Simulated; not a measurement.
## From HSE06 to G0W0: Sb2S3 (Stibnite)

Aim: the quasiparticle gap of Sb2S3 (Stibnite), starting from HSE06.

Calculated with an electronic-structure code; HSE06, then G0W0 on it, plane waves, PAW.

**What was measured.**

- Gap 1.65 eV: optical absorption onset; optical absorption; film (160 nm hydrothermal polycrystalline film on CdS/FTO) (“Ultrafast self-trapping of photoexcited carriers sets the upper limit on antimony trisulfide photovoltaic devices”, 2019, pmc:6778121).

- Gap 1.71 ± 0.03 eV: optical gap, Tauc plot assuming direct allowed transition; UV-vis reflectance, Kubelka-Munk and Tauc plot; powder (crystalline rods about 5.4 um long and 1 um wide, hot-injection synthesis at 150 C for 30 h, dispersed in isop) (“Revealing the formation mechanism and band gap tuning of Sb2S3 nanoparticles”, 2021, pmc:8450970).

- Gap 1.7 eV: optical absorption onset; optical absorption; bulk crystal (130 nm flake exfoliated from a vapor-transport-grown single crystal) (“Ultrafast self-trapping of photoexcited carriers sets the upper limit on antimony trisulfide photovoltaic devices”, 2019, pmc:6778121).

- Gap 1.73 eV: optical gap; UV-visible absorption, Kubelka-Munk analysis; bulk crystal (natural single crystal) (“Phase transition mechanism and bandgap engineering of Sb2S3 at gigapascal pressures”, 2021, pmc:9814834).

Most raw output is cut from this account.

In doubt: masses and optical values from hybrid runs of this build are listed as unsure (step 3), which bears on the screening that GW takes from such a start.

### Step 1. Set-up

Symmetry: Pnma, No. 62, orthorhombic system. Conventional cell: a = 11.311 Å, b = 3.839 Å, c = 11.223 Å, α = 90.00°, β = 90.00°, γ = 90.00°. Nearest to Sb lie 6 S at 2.52 to 3.16 Å. Nearest to Sb lie 5 S at 2.46 to 2.85 Å. Nearest to S lie 3 Sb at 2.52 to 2.68 Å. Nearest to S lie 5 Sb at 2.46 to 3.11 Å. S has 3 Sb at 2.54 to 3.16 Å nearest. Farther neighbours and most contacts between anions are not listed.

The cell and positions come from the Crystallography Open Database and are kept as given unless a step says otherwise. Spin-orbit coupling is left out unless a step names it. The default PAW set here is soft_2. Its files were made with PBE.

### Step 2. HSE06 levels on the mesh and at the corners of the zone

HSE06 mixes in a quarter of exact exchange at short range. Exchange couples all pairs of k points, which makes a full band path dear, so levels are read on the mesh and at chosen points.

This step: DFT, HSE06, plane waves, PAW.

input.yaml

```yaml
crystal:
  lattice:
    - [11.311, 0.0, 0.0]
    - [0.0, 3.8389, 0.0]
    - [0.0, 0.0, 11.223]
  atoms:
    - { symbol: Sb, position: [0.47061, 0.25, 0.32595] }
    - { symbol: Sb, position: [0.02939, 0.75, 0.82595] }
    - { symbol: Sb, position: [0.97061, 0.25, 0.17405] }
    - { symbol: Sb, position: [0.52939, 0.75, 0.67405] }
    - { symbol: Sb, position: [0.35059, 0.75, 0.03602] }
    - { symbol: Sb, position: [0.14941, 0.25, 0.53602] }
    - { symbol: Sb, position: [0.85059, 0.75, 0.46398] }
    - { symbol: Sb, position: [0.64941, 0.25, 0.96398] }
    - { symbol: S, position: [0.29214, 0.25, 0.19181] }
    - { symbol: S, position: [0.20786, 0.75, 0.69181] }
    - { symbol: S, position: [0.79214, 0.25, 0.30819] }
    - { symbol: S, position: [0.70786, 0.75, 0.80819] }
    - { symbol: S, position: [0.5498, 0.75, 0.123] }
    - { symbol: S, position: [0.9502, 0.25, 0.623] }
    - { symbol: S, position: [0.0498, 0.75, 0.377] }
    - { symbol: S, position: [0.4502, 0.25, 0.877] }
    - { symbol: S, position: [0.3751, 0.75, 0.4389] }
    - { symbol: S, position: [0.1249, 0.25, 0.9389] }
    - { symbol: S, position: [0.8751, 0.75, 0.0611] }
    - { symbol: S, position: [0.6249, 0.25, 0.5611] }
kpoints:
  mp_grid: { grid: [2, 4, 2] }
  band_path:
    path:
      - [0.0, 0.0, 0.0]
      - [0.5, 0.0, 0.0]
      - [0.5, 0.5, 0.0]
      - [0.0, 0.5, 0.0]
      - [0.0, 0.0, 0.5]
      - [0.5, 0.0, 0.5]
      - [0.5, 0.5, 0.5]
      - [0.0, 0.5, 0.5]
      - [0.0, 0.0, 0.4166666667]
    npoints: 1
hamiltonian:
  xc: hse06
scf:
  occupations: { method: fixed }
  n_extra_bands: 10
output:
  eigenvalues: true
```

Run with:

```sh
dft run input.yaml --threads 32 --pin off --max-ram 129024MiB --backend cuda --events-out ev --progress --plain --runs-dir out --devices 1 --max-vram 157GiB  # rebuilt from the run's record
```

It took 15 s on 1 × NVIDIA GB200 with 32 threads of Arm Neoverse V2, shared host; peak memory 3.2 GiB; 4.1 min of CPU time.

This step gave:

```
gap                     : 1.816 eV
valence top at          : Γ
conduction bottom at    : Z
least direct gap        : 1.899 eV
exact-exchange fraction : 0.25
```

The gap is indirect, with the least direct gap 0.08 eV higher.

### Step 3. The quasiparticle correction

G0W0 replaces the xc potential by the self-energy, built once from these orbitals. Only a window of levels is corrected, while the sums run over the empty bands that the input names.

This step: G0W0 on HSE06, plane waves, PAW.

input.yaml, as its differences from that of step 2:

```diff
@@ -28,14 +28,2 @@
   mp_grid: { grid: [2, 4, 2] }
-  band_path:
-    path:
-      - [0.0, 0.0, 0.0]
-      - [0.5, 0.0, 0.0]
-      - [0.5, 0.5, 0.0]
-      - [0.0, 0.5, 0.0]
-      - [0.0, 0.0, 0.5]
-      - [0.5, 0.0, 0.5]
-      - [0.5, 0.5, 0.5]
-      - [0.0, 0.5, 0.5]
-      - [0.0, 0.0, 0.4166666667]
-    npoints: 1
 hamiltonian:
@@ -44,4 +32,7 @@
   occupations: { method: fixed }
-  n_extra_bands: 10
-output:
-  eigenvalues: true
+gw:
+  n_empty_bands: 676
+  ecut_chi: 72
+  qp_bands: [v2, c2]
+  qp_kpoints: band_edges
+  screening: { model: contour_deformation }
```

The job ended after 97 s (1 × NVIDIA GB200 with 32 threads; peak memory 5.3 GiB).

Numbers from this step:

```yaml
bands_summed: 772
rpa_eps_infinity_on_this_mesh_eigenvalues: 6.701, 9.694, 10.10
plane_waves_in_the_screening_matrix: 693
q_points_in_the_mesh: 16
g0w0_gap_on_the_mesh: 1.847 eV
k_of_the_valence_top: 0, 0, 0
k_of_the_conduction_bottom: 0, 0, -0.5
starting_gap_on_the_mesh: 1.816 eV
z_at_the_valence_top: 0.7793
z_at_the_conduction_bottom: 0.7970
least_direct_g0w0_gap_on_the_computed_points: 1.870 eV
```

The gap on the mesh goes from 1.82 eV to 1.85 eV, a correction of +0.03 eV. Between the two edge states, bare exchange in place of the xc potential would open the gap by 4.35 eV, and correlation takes back 4.32 eV.

Limits: finite bands, cutoff and mesh; no spin-orbit coupling; coarse k mesh. v1 is the top filled band, c1 the lowest empty one. The levels before and after the correction (eV, zero at the valence-band top of each column):

```tsv
	conduction bottom	valence top
HSE06	1.82	0.00
G0W0	1.85	0.00
```

```tsv
	level	occupation	energy (eV)
HSE06	Γ v2	2	-0.268
HSE06	Γ v1	2	0.000
HSE06	Γ c1	0	1.899
HSE06	Γ c2	0	2.039
HSE06	(0 0 -0.5) v2-v1	2	-0.184
HSE06	(0 0 -0.5) c1-c2	0	1.816
G0W0	Γ v2	2	-0.305
G0W0	Γ v1	2	0.000
G0W0	Γ c1	0	1.870
G0W0	Γ c2	0	2.080
G0W0	(0 0 -0.5) v2-v1	2	-0.195
G0W0	(0 0 -0.5) c1-c2	0	1.847
```

Mean over the mesh in bins of 0.25 1/Å. Table of static inverse dielectric function, diagonal by length of q+G:

```tsv
length of q+G (Å⁻¹)	static inverse dielectric function, diagonal
0.28	0.149
0.53	0.198
0.77	0.269
0.99	0.336
1.24	0.417
1.49	0.493
1.76	0.568
2.01	0.629
2.25	0.681
2.51	0.732
2.76	0.773
3.00	0.808
3.26	0.841
3.50	0.869
3.75	0.895
4.00	0.918
4.24	0.936
```

How the two edges are built up, in eV (the quasiparticle level is the starting level plus Σx plus Σc less Vxc):

```tsv
run	edge	start	Σx	Σc	Vxc	Z	QP
G0W0	valence top	6.92	-16.88	1.03	-16.04	0.78	7.10
G0W0	conduction bottom	8.74	-9.19	-3.30	-12.70	0.80	8.95
```

For a hybrid start, Vxc holds its share of exact exchange.

### Step 4. What came out

| Item | Value |
| --- | --- |
| HSE06 gap | 1.82 eV, indirect |
| G0W0 gap on the mesh | 1.85 eV, from k = Γ to k = (0.000, 0.000, -0.500) |
| GW settings | 2×4×2 mesh, 676 empty bands, screening to 72 eV |
| known limits | not at the basis limit; no spin-orbit coupling; coarse k mesh |

In words: The correction moves the gap on the mesh from 1.82 eV to 1.85 eV (+0.03 eV): the valence edge shifts by +0.18 eV and the conduction edge by +0.21 eV on the run's own scale. Z is 0.78 and 0.80 at the edges, as usual for well-defined quasiparticles. The GW step took 97 s, about 6.3 times the 15 s of the HSE06 step. Bands and cutoff are finite, so the gap is not at the basis limit. The miss can reach some tenths of an eV and take either sign; the mesh is an error of its own. Against experiment, by G0W0@HSE06: the gap of 1.85 eV lies +0.20 eV from the measured 1.65 eV (optical, 2019); the direct gap of 1.87 eV lies +0.16 eV from the measured 1.71 ± 0.03 eV (direct, 2021); the gap of 1.85 eV lies +0.15 eV from the measured 1.7 eV (optical, 2019); the gap of 1.85 eV lies +0.12 eV from the measured 1.73 eV (optical, 2021). An exciton line or allowed optical edge lies below the quasiparticle gap by the binding energy; a forbidden edge can push the onset above it. The calculation has static nuclei and no excitons; a measured gap holds zero-point and thermal motion, which mostly lowers it. The 2×4×2 mesh is coarse for this cell (its supercell is 15 Å along the shortest edge). The RPA ε∞ on it, from the HSE06 start, is 6.70, 9.69 and 10.10; such meshes misread the long-range screening, most where the gap is narrow. The many-body steps are scalar-relativistic: spin-orbit coupling is not in them.

[Paths, hosts, dates, memory and timing lines, banners, echoed tables and standing remarks are left out of the program output.]

[Logs are printed without paths, hosts, clocks, repeated set-up lines and the standing remarks that a program may print on its own settings, such as how far it seeks lower states.]

[Runs of the session that timed out or met a known fault of the program may be left out.]

[Cells called generated may have been cut or substituted from an entry of the Crystallography Open Database or the Materials Project.]

[Hosts, paths, dates, database ids (printed as entryN), source tags and the programs' standing remarks are cut or masked in the printed files.]
